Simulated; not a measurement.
# Angle-resolved view of the (100) face of CsCl-type MgRh (slab Mg5Rh4), part 2 of 4

How far below the vacuum do the levels of the (100) face of CsCl-type MgRh (slab Mg5Rh4) lie, and where along the normal do they sit?

DFT, PBEsol, plane-wave PAW, default files, scalar-relativistic (the session's first sound run).

So far, work function, upper face (eV): step 2 (relaxation) 3.15.

### Step 3. Layer-resolved bands, DOS and potential (continued)

A(k,E), top over k along the path and E. Zero: Fermi level.

Ten even steps from '_' (0.01 eV⁻¹) to '@' (2.98 eV⁻¹), each cell a mean:
```
....::......__..__________________..--======--........::::..
..::..__..__........____________......--::::::::------::....
--::..________....::::......::::::......------==++==--------
--::..____..______..::------::..________....::::........::--
++==::....__..__________..____________....::......::::::====
..::==--............::------::........::::::::::::::..::::..
....--++==::::--==####******####++==--========--::..::--....
......==++++++**%%##**********##@@@@@@##++++==::::::--::....
::::::::==****==----::::::::::::::--++++******++====--::::::
--------==**%%**::....________..::--::::::::--==****==------
------==++++++####++--::::::--==++++++========--======------
========--::....--**##########**==--::::----==****==----====
::::--------::......::------::::....::------------====--::::
------::::......__________________..::::::--::......::------
__________..........____________..........__________________
____________......______________......______________________
______________......__________......________________________
________________..................__________________________
__________________....______....____________________________
____________________..........______________________________
____________________________________________________________
____________________________________________________________
```
Columns: k along the path (Å⁻¹) from 0 to 3.46; rows upwards: E (eV) from -7.7 to 2.44.

A(k,E), middle over k along the path and E. Zero: Fermi level.

Values in eV⁻¹, 12 rows by 16 columns, each cell a mean:
```
0.57 0.71 0.24 0.25 0.17 0.14 0.26 0.19 0.13 0.28 1.10 0.83 1.15 1.91 1.24 0.58
1.17 0.61 0.26 0.20 0.29 0.30 0.25 0.28 0.32 0.30 0.50 1.20 1.54 0.93 0.78 1.24
2.43 1.81 0.58 0.39 0.33 0.56 1.01 0.77 0.42 0.38 0.76 1.29 0.94 0.89 1.47 2.36
0.59 1.97 2.91 2.08 3.43 3.89 3.46 3.63 3.68 2.99 2.81 2.34 1.97 1.64 1.75 0.62
1.32 1.41 2.53 3.48 2.03 1.50 1.54 1.58 1.92 3.28 3.16 3.00 2.29 2.10 1.50 1.32
1.58 1.62 2.30 3.14 2.98 2.12 1.72 1.87 2.18 1.79 1.56 1.57 2.54 2.59 1.65 1.58
2.35 2.42 1.53 0.83 1.07 1.72 2.05 1.93 1.59 1.33 1.50 1.63 1.58 2.00 2.48 2.35
1.05 0.91 0.96 0.64 0.48 0.26 0.21 0.22 0.43 0.71 1.10 1.28 1.11 0.72 0.86 1.05
0.12 0.11 0.20 0.55 0.47 0.50 0.53 0.52 0.47 0.54 0.43 0.15 0.11 0.09 0.10 0.12
0.05 0.04 0.05 0.22 0.47 0.43 0.43 0.43 0.43 0.40 0.07 0.05 0.05 0.04 0.04 0.05
0.03 0.03 0.03 0.04 0.24 0.52 0.42 0.49 0.40 0.06 0.03 0.03 0.03 0.03 0.03 0.03
0.02 0.02 0.02 0.02 0.03 0.10 0.27 0.17 0.05 0.03 0.02 0.02 0.02 0.02 0.02 0.02
```
Columns: k along the path (Å⁻¹) from 0 to 3.46; rows upwards: E (eV) from -7.7 to 2.44.

Peaks of A(k,E) at the labelled points: for each region the eleven nearest the zero at most, each over 6 % of that point's highest, and the highest may be left out; weight and spread sum the levels within three half widths or 0.3 eV, so near peaks share levels. Peaks of the spectral function, the first 40 of 86 rows:

| point | weight on | E (eV) | A (1/eV) | weight near the peak | rms spread of levels (eV) |
| --- | --- | --- | --- | --- | --- |
| M | total | -3.82 | 4.728 | 3 | 0.155 |
| M | total | -3.52 | 4.068 | 4 | 0.253 |
| M | total | -3.04 | 6.519 | 5 | 0.193 |
| M | total | -2.76 | 6.18 | 5 | 0.254 |
| M | total | -2.22 | 6.307 | 3 | 0.074 |
| M | total | -1.52 | 5.591 | 3 | 0.098 |
| M | total | -0.74 | 2.67 | 1 | 0 |
| M | total | 0.7 | 10.71 | 7 | 0.167 |
| M | total | 1.48 | 4.869 | 2 | 0 |
| M | top | -3.82 | 1.444 | 0.878 | 0.14 |
| M | top | -2.74 | 1.603 | 0.964 | 0.193 |
| M | top | -2.2 | 1.586 | 0.691 | 0.054 |
| M | top | -1.68 | 0.985 | 0.559 | 0.103 |
| M | top | -1.54 | 0.99 | 0.559 | 0.103 |
| M | top | -0.74 | 0.761 | 0.305 | 0 |
| M | top | 0.6 | 2.522 | 1.521 | 0.14 |
| M | top | 1.48 | 1.45 | 0.623 | 0 |
| M | middle | -3.86 | 1.486 | 1.05 | 0.175 |
| M | middle | -3.06 | 3.221 | 2.149 | 0.165 |
| M | middle | -2.22 | 2.344 | 1.183 | 0.078 |
| M | middle | -1.52 | 2.699 | 1.265 | 0.066 |
| M | middle | -0.74 | 0.857 | 0.293 | 0 |
| M | middle | 0.28 | 1.801 | 2.501 | 0.183 |
| M | middle | 0.72 | 5.541 | 2.659 | 0.037 |
| M | middle | 1.48 | 1.034 | 0.351 | 0 |
| Γ | total | -6.52 | 2.529 | 2 | 0.2 |
| Γ | total | -5.78 | 2.364 | 1 | 0 |
| Γ | total | -4.84 | 2.35 | 1 | 0 |
| Γ | total | -2.9 | 9.67 | 9 | 0.219 |
| Γ | total | -2.7 | 8.779 | 8 | 0.189 |
| Γ | total | -1.06 | 7.5 | 6 | 0.213 |
| Γ | total | -0.68 | 6.883 | 8 | 0.297 |
| Γ | total | -0.3 | 10.82 | 8 | 0.209 |
| Γ | total | 0.94 | 4.117 | 2 | 0.053 |
| Γ | total | 2.5 | 2.462 | 1 | 0 |
| Γ | top | -6.9 | 0.368 | 0.418 | 0.184 |
| Γ | top | -6.52 | 0.693 | 0.418 | 0.184 |
| Γ | top | -5.78 | 0.68 | 0.295 | 0 |
| Γ | top | -4.84 | 0.423 | 0.171 | 0 |
| Γ | top | -2.96 | 2.711 | 2.185 | 0.197 |

The DOS has structure finer than the step of the table below, so its rows give means over 0.5 eV, whole bins alone (the curve runs from -8.78 to 4.03 eV). Peaks (eV: height): total -2.48: 16.9, -0.78: 17.7, 3.33: 4.73; Rh 4d -2.48: 14.2, -0.78: 15.9; Mg 3s -3.17: 2.23, -2.48: 1.36, -0.38: 0.883, 2.92: 0.734; Rh 5s -4.38: 1.07, -3.98: 1.21, -2.67: 1.01, 1.93: 1.10; Mg 3p* 1.82: 0.845, 2.33: 1.26, 3.33: 1.76.

* holds the states left over by the projection beside any projected weight of its own, shared among the starred shells. The DOS by E, zero at the Fermi level; means over each step; values in states/eV/cell:

| E (eV) | total | Rh 4d | Mg 3s | Rh 5s | Mg 3p* | Rh 5p* |
| --- | --- | --- | --- | --- | --- | --- |
| -7.5 | 1.5e-4 | 0 | 7.0e-5 | 8.0e-5 | 0 | 0 |
| -7.0 | 0.131 | 1.6e-4 | 0.0611 | 0.0696 | 1.4e-4 | 3.4e-4 |
| -6.5 | 0.580 | 0.00338 | 0.268 | 0.305 | 8.7e-4 | 0.00299 |
| -6.0 | 0.814 | 0.0135 | 0.371 | 0.421 | 0.00164 | 0.00653 |
| -5.5 | 1.16 | 0.0448 | 0.516 | 0.584 | 0.00303 | 0.0114 |
| -5.0 | 1.44 | 0.116 | 0.604 | 0.695 | 0.00469 | 0.0160 |
| -4.5 | 1.99 | 0.303 | 0.756 | 0.901 | 0.00835 | 0.0222 |
| -4.0 | 3.48 | 1.36 | 1.06 | 1.02 | 0.0183 | 0.0330 |
| -3.5 | 6.61 | 4.10 | 1.71 | 0.698 | 0.0469 | 0.0565 |
| -3.0 | 7.92 | 5.83 | 1.38 | 0.522 | 0.0959 | 0.0931 |
| -2.5 | 15.3 | 13.0 | 1.08 | 0.802 | 0.254 | 0.226 |
| -2.0 | 10.6 | 9.44 | 0.214 | 0.397 | 0.294 | 0.243 |
| -1.5 | 10.7 | 9.87 | 0.179 | 0.195 | 0.262 | 0.214 |
| -1.0 | 15.4 | 14.0 | 0.531 | 0.429 | 0.231 | 0.194 |
| -0.5 | 12.9 | 11.1 | 0.812 | 0.459 | 0.316 | 0.264 |
| 0.0 | 4.94 | 3.33 | 0.725 | 0.301 | 0.320 | 0.262 |
| 0.5 | 2.51 | 1.01 | 0.561 | 0.246 | 0.380 | 0.308 |
| 1.0 | 2.16 | 0.575 | 0.452 | 0.393 | 0.408 | 0.328 |
| 1.5 | 3.93 | 1.27 | 0.459 | 0.981 | 0.677 | 0.543 |
| 2.0 | 4.12 | 1.11 | 0.584 | 0.986 | 0.796 | 0.638 |
| 2.5 | 3.80 | 0.573 | 0.648 | 0.566 | 1.12 | 0.894 |
| 3.0 | 3.80 | 0.459 | 0.570 | 0.550 | 1.23 | 0.988 |
| 3.5 | 3.50 | 0.317 | 0.399 | 0.299 | 1.38 | 1.10 |

Sums over each group's atoms; a table of it gives point samples, which can step over narrow peaks. DOS of the group against E, zero at the Fermi level; 7 of 8 lines; values in states/eV:

| E (eV) | other layers: Rh 4d | layer 2: Rh 4d | other layers: Rh 5s | other layers: Mg 3s | layer 1: Mg 3s | layer 2: Rh 5s | layer 3: Mg 3s |
| --- | --- | --- | --- | --- | --- | --- | --- |
| -8 | 0 | 0 | 0 | 0 | 0 | 0 | 0 |
| -7 | 7.6e-5 | 5.7e-5 | 0.0508 | 0.0181 | 0.00349 | 0.0113 | 0.0146 |
| -6 | 0.00965 | 0.00338 | 0.306 | 0.159 | 0.0486 | 0.125 | 0.110 |
| -5 | 0.0824 | 0.0237 | 0.485 | 0.214 | 0.0899 | 0.175 | 0.125 |
| -4 | 0.939 | 0.281 | 0.801 | 0.410 | 0.173 | 0.262 | 0.237 |
| -3 | 3.69 | 1.57 | 0.349 | 0.558 | 0.406 | 0.116 | 0.152 |
| -2 | 6.71 | 2.72 | 0.258 | 0.0836 | 0.0613 | 0.152 | 0.0223 |
| -1 | 10.2 | 3.61 | 0.306 | 0.229 | 0.144 | 0.111 | 0.0842 |
| 0 | 2.55 | 0.626 | 0.246 | 0.312 | 0.199 | 0.0697 | 0.113 |
| 1 | 0.393 | 0.141 | 0.241 | 0.202 | 0.135 | 0.129 | 0.0670 |
| 2 | 0.816 | 0.288 | 0.699 | 0.248 | 0.172 | 0.298 | 0.0759 |
| 3 | 0.343 | 0.110 | 0.433 | 0.243 | 0.121 | 0.122 | 0.122 |

This run's widths, added to any smearing of the DOS itself: Gaussian 0.45 eV, Lorentzian 0.2 eV. The intensity by binding energy, zero at the Fermi level; values in % of the maximum within 13 eV:

| binding energy (eV) | 21.2 eV | 40.8 eV | 1486.7 eV | 2150 eV | 9251.7 eV |
| --- | --- | --- | --- | --- | --- |
| -1.0 | 1.85 | 1.78 | 1.89 | 1.91 | 2.08 |
| -0.5 | 4.15 | 3.89 | 4.31 | 4.35 | 4.83 |
| 0.0 | 22.5 | 20.1 | 24.0 | 24.4 | 27.7 |
| 0.5 | 73.3 | 67.9 | 76.7 | 77.3 | 81.0 |
| 1.0 | 99.7 | 99.8 | 99.4 | 99.3 | 98.4 |
| 1.5 | 79.7 | 81.1 | 78.4 | 78.1 | 75.5 |
| 2.0 | 78.1 | 81.1 | 76.1 | 75.8 | 77.3 |
| 2.5 | 89.1 | 89.6 | 88.8 | 89.1 | 98.1 |
| 3.0 | 54.7 | 56.6 | 53.4 | 53.8 | 65.9 |
| 3.5 | 35.3 | 36.1 | 35.1 | 35.9 | 54.1 |
| 4.0 | 15.3 | 14.9 | 16.7 | 17.8 | 42.2 |
| 4.5 | 5.66 | 5.24 | 7.01 | 8.03 | 30.7 |
| 5.0 | 3.07 | 2.78 | 4.18 | 5.00 | 23.5 |
| 5.5 | 1.97 | 1.75 | 2.88 | 3.56 | 18.9 |
| 6.0 | 1.27 | 1.10 | 1.97 | 2.49 | 14.0 |
| 6.5 | 0.841 | 0.720 | 1.32 | 1.66 | 9.37 |
| 7.0 | 0.494 | 0.452 | 0.659 | 0.778 | 3.45 |
| 7.5 | 0.338 | 0.331 | 0.371 | 0.397 | 0.982 |
| 8.0 | 0.272 | 0.270 | 0.287 | 0.300 | 0.594 |
| 8.5 | 0.228 | 0.226 | 0.237 | 0.246 | 0.441 |

Maxima picked by a test of local sharpness, so broad peaks and shoulders can be missing; peaks within 0.45 eV of a curve's cut are left out. Valence peaks, by row:

| photon energy (eV) | binding energy (eV) | height (% of the maximum within 13 eV) | main shell | its share (%) |
| --- | --- | --- | --- | --- |
| 21.2 | 2.4 | 91.18 | Rh 4d | 98.18 |
| 21.2 | 0.95 | 100 | Rh 4d | 98.88 |
| 40.8 | 2.35 | 92.13 | Rh 4d | 98.68 |
| 40.8 | 1 | 100 | Rh 4d | 99.17 |
| 1487 | 2.4 | 90.59 | Rh 4d | 97.31 |
| 1487 | 0.95 | 100 | Rh 4d | 98.4 |
| 2150 | 2.4 | 90.77 | Rh 4d | 96.34 |
| 2150 | 0.9 | 100 | Rh 4d | 97.74 |
| 9252 | 2.45 | 98.8 | Rh 4d | 76.43 |
| 9252 | 0.85 | 100 | Rh 4d | 84.7 |

The planar mean, electrostatic potential oscillates, so the rows of the table below give means over windows of 1 Å about each position, cut where the curve ends. Its maxima inside the range that stand out by 2 % of the span (Å: eV): 7.8: -5.71, 9.5: -3.67, 10.7: -3.98, 12.6: -3.73, 13.8: -3.73, 15.7: -3.98, 16.9: -3.67, 18.6: -5.71. Its minima: 7.2: -9.89, 8.5: -15.6, 10.1: -9.33, 11.6: -15.4, 13.2: -9.25, 14.8: -15.4, 16.3: -9.33, 17.9: -15.6, 19.2: -9.89.

From the Fermi level. Table of planar mean, electrostatic potential by z; means over each step:

| z (Å) | planar mean, electrostatic potential (eV) |
| --- | --- |
| 0 | 3.12 |
| 1 | 3.12 |
| 2 | 3.12 |
| 3 | 3.12 |
| 4 | 3.09 |
| 5 | 2.81 |
| 6 | 0.728 |
| 7 | -7.43 |
| 8 | -9.69 |
| 9 | -9.91 |
| 10 | -7.16 |
| 11 | -7.91 |
| 12 | -10.9 |
| 13 | -6.93 |
| 14 | -6.91 |
| 15 | -11.9 |
| 16 | -6.83 |
| 17 | -6.39 |
| 18 | -12.9 |
| 19 | -7.88 |
| 20 | -2.08 |
| 21 | 2.41 |
| 22 | 3.04 |
| 23 | 3.11 |
| 24 | 3.12 |
| 25 | 3.12 |
| 26 | 3.12 |

Shapes are the site's partial DOS without matrix elements, which overweights lines from ligand s bands. The intensity by emission energy less the core level's binding energy, zero at the Fermi level; read off at these points; values in % of the unpolarised maximum:

| emission energy less the core level's binding energy (eV) | Mg L2,3 | Rh L-beta2 |
| --- | --- | --- |
| -8.78 | 0.00208 | 3.78 |
| -8.47 | 0.00247 | 4.14 |
| -8.18 | 0.00303 | 4.56 |
| -7.97 | 0.00361 | 4.88 |
| -7.67 | 0.0127 | 5.43 |
| -7.38 | 0.285 | 6.07 |
| -7.08 | 2.59 | 6.84 |
| -6.88 | 6.11 | 7.44 |
| -6.58 | 12.8 | 8.50 |
| -6.28 | 17.9 | 9.82 |
| -5.97 | 21.8 | 11.5 |
| -5.78 | 25.1 | 12.8 |
| -5.47 | 29.4 | 15.2 |
| -5.17 | 32.0 | 18.3 |
| -4.88 | 37.0 | 22.3 |
| -4.67 | 40.5 | 25.7 |
| -4.38 | 44.9 | 31.8 |
| -4.08 | 56.6 | 39.3 |
| -3.77 | 77.3 | 48.2 |
| -3.58 | 90.7 | 54.7 |
| -3.27 | 99.5 | 65.1 |
| -2.98 | 76.1 | 75.5 |
| -2.67 | 61.5 | 84.8 |
| -2.48 | 56.4 | 89.9 |
| -2.17 | 29.1 | 95.4 |
| -1.88 | 9.96 | 98.6 |
| -1.57 | 9.38 | 99.9 |
| -1.38 | 14.7 | 99.8 |
| -1.07 | 26.6 | 97.1 |
| -0.78 | 39.1 | 90.6 |
| -0.47 | 44.2 | 80.3 |
| -0.28 | 40.8 | 71.9 |
| 0.03 | 20.4 | 58.7 |
| 0.33 | 3.12 | 46.5 |
| 0.62 | 0.111 | 36.5 |
| 0.82 | 0.0116 | 31.1 |
| 1.12 | 0.00517 | 24.7 |
| 1.43 | 0.00384 | 20.0 |

Shapes are the site's partial DOS without matrix elements, which overweights lines from ligand s bands. Emission peaks, by row:

| line | energy (eV) | height (%) |
| --- | --- | --- |
| Mg L2,3 | -3.3 | 100 |
| Mg L2,3 | -0.45 | 44.22 |
| Rh L-beta2 | -1.5 | 100 |

Broadened DOS, unweighted empty DOS against E, zero at the Fermi level; read off at these points:

| E (eV) | broadened DOS, unweighted empty DOS (states/eV/cell) |
| --- | --- |
| -0.93 | 5.9e-5 |
| -0.72 | 0.00220 |
| -0.53 | 0.0377 |
| -0.33 | 0.301 |
| -0.12 | 1.15 |
| -0.03 | 1.76 |
| 0.07 | 2.30 |
| 0.28 | 2.78 |
| 0.38 | 2.72 |
| 0.57 | 2.36 |
| 0.78 | 2.05 |
| 0.97 | 2.22 |
| 1.18 | 2.89 |
| 1.38 | 3.57 |
| 1.57 | 3.98 |
| 1.77 | 4.13 |
| 1.88 | 4.13 |
| 1.98 | 4.11 |
| 2.17 | 4.09 |
| 2.48 | 3.85 |
| 2.67 | 3.65 |
| 2.88 | 3.70 |
| 3.08 | 3.87 |
| 3.27 | 3.93 |
| 3.48 | 3.50 |

Recipe: projected DOS times atomic cross section and asymmetry factor (linear light, 0° from the polarisation), occupied states only, Fermi edge at 300 K, a Lorentzian width of 0.2 eV growing by 0 eV per eV of binding energy, and a resolution of 0.45 eV. Each atom is damped by exp[−depth/(λ cos θ)], θ = 75° from the normal, λ from the universal curve. Curves are cut 10 eV under the photon energy, above any shell that the free atom's threshold puts out of reach, or at the lower edge of the window: 8.8 eV at 21.2 eV, 8.8 eV at 40.8 eV, 8.8 eV at 1486.7 eV, 8.8 eV at 2150 eV and 8.8 eV at 9251.7 eV. A star in tables and legends marks shells that hold the states left over by the projection (3.3 % of the filled ones), a stand-in for orbitals that the files don't project on. Matrix elements of the solid and inelastic losses aren't modelled, nor non-dipole terms, which matter above 3 keV.

Share of each shell in the spectrum's area (%), by photon energy:

| shell | 21.2 eV | 40.8 eV | 1486.7 eV | 2150 eV | 9251.7 eV |
| --- | --- | --- | --- | --- | --- |
| Mg 3s | 2.6 | 1.9 | 2.3 | 2.8 | 7.2 |
| Rh 5s | 0.1 | 0.1 | 2.3 | 3.5 | 27.5 |
| Rh 4d | 97.1 | 97.8 | 95.3 | 93.5 | 64.7 |

Regions along c: top from 17.1 to 23.3 Å, middle from 11.0 to 15.4 Å.

States with weight above 0.08 nearest the zero at M of the zone, within the window kept, -6.9 to 2.5 eV (levels that the program groups as degenerate share a row):

| E (eV) | weight, total | weight, top | weight, middle |
| --- | --- | --- | --- |
| -1.72 | 1.00 | 0.26 | 0.14 |
| -1.51 | 2.00 | 0.30 | 1.12 |
| -0.73 | 1.00 | 0.30 | 0.29 |
| 0.26 | 1.00 | 0.15 | 0.54 |
| 0.58 | 1.00 | 0.48 | 0.02 |
| 0.58 | 1.00 | 0.49 | 0.01 |
| 0.69 | 1.00 | 0.01 | 0.96 |
| 0.72 | 1.00 | 0.01 | 0.97 |
| 0.78 | 2.00 | 0.38 | 0.70 |
| 1.49 | 2.00 | 0.62 | 0.35 |

States with weight above 0.08 nearest the zero at Γ of the zone, within the window kept, -6.9 to 2.5 eV (levels that the program groups as degenerate share a row):

| E (eV) | weight, total | weight, top | weight, middle |
| --- | --- | --- | --- |
| -1.21 | 2.00 | 0.35 | 1.03 |
| -1.03 | 2.00 | 0.72 | 0.32 |
| -0.69 | 2.00 | 0.57 | 0.72 |
| -0.35 | 2.00 | 0.20 | 1.39 |
| -0.29 | 1.00 | 0.46 | 0.07 |
| -0.29 | 1.00 | 0.48 | 0.03 |
| -0.15 | 1.00 | 0.04 | 0.91 |
| -0.09 | 1.00 | 0.02 | 0.94 |
| 0.90 | 1.00 | 0.40 | 0.11 |
| 1.00 | 1.00 | 0.43 | 0.04 |

States with weight above 0.08 nearest the zero at X of the zone, within the window kept, -6.9 to 2.5 eV (levels that the program groups as degenerate share a row):

| E (eV) | weight, total | weight, top | weight, middle |
| --- | --- | --- | --- |
| -1.05 | 1.00 | 0.18 | 0.51 |
| -0.94 | 1.00 | 0.16 | 0.56 |
| -0.88 | 1.00 | 0.36 | 0.16 |
| -0.56 | 1.00 | 0.27 | 0.26 |
| -0.55 | 1.00 | 0.28 | 0.37 |
| -0.32 | 1.00 | 0.22 | 0.40 |
| -0.21 | 1.00 | 0.10 | 0.70 |
| 0.34 | 1.00 | 0.09 | 0.69 |
| 0.41 | 1.00 | 0.25 | 0.20 |
| 1.11 | 1.00 | 0.31 | 0.31 |

The largest force component on a free atom is 0.048 eV/Å, a little over the usual target of 0.03 eV/Å. The work function differs by 0.03 eV from that of the relaxation's coarser mesh, a measure of the mesh error. At the Fermi level the DOS is 4.81 states/eV a cell, and on the broadened curves Rh 4d holds 62 % of the total there.

Run time: 11 s on 8 threads of Arm Neoverse V1, shared host (SCF, states at listed k-points and DOS, PBEsol, Mg5Rh4, 9 atoms, k-mesh 12×12×1, cutoff 420 eV).

[end of part 2 of 4]

[Logs are printed without paths, hosts, clocks, repeated set-up lines and the standing remarks that a program may print on its own settings, such as how far it seeks lower states.]

[Hosts, paths, dates, database ids (printed as entryN), source tags and the programs' standing remarks are cut or masked in the printed files.]

[Maps of the electrostatic potential energy from the program leave out the sawtooth potential of an applied field or a dipole correction, so their vacuum need not be flat; work functions include it.]
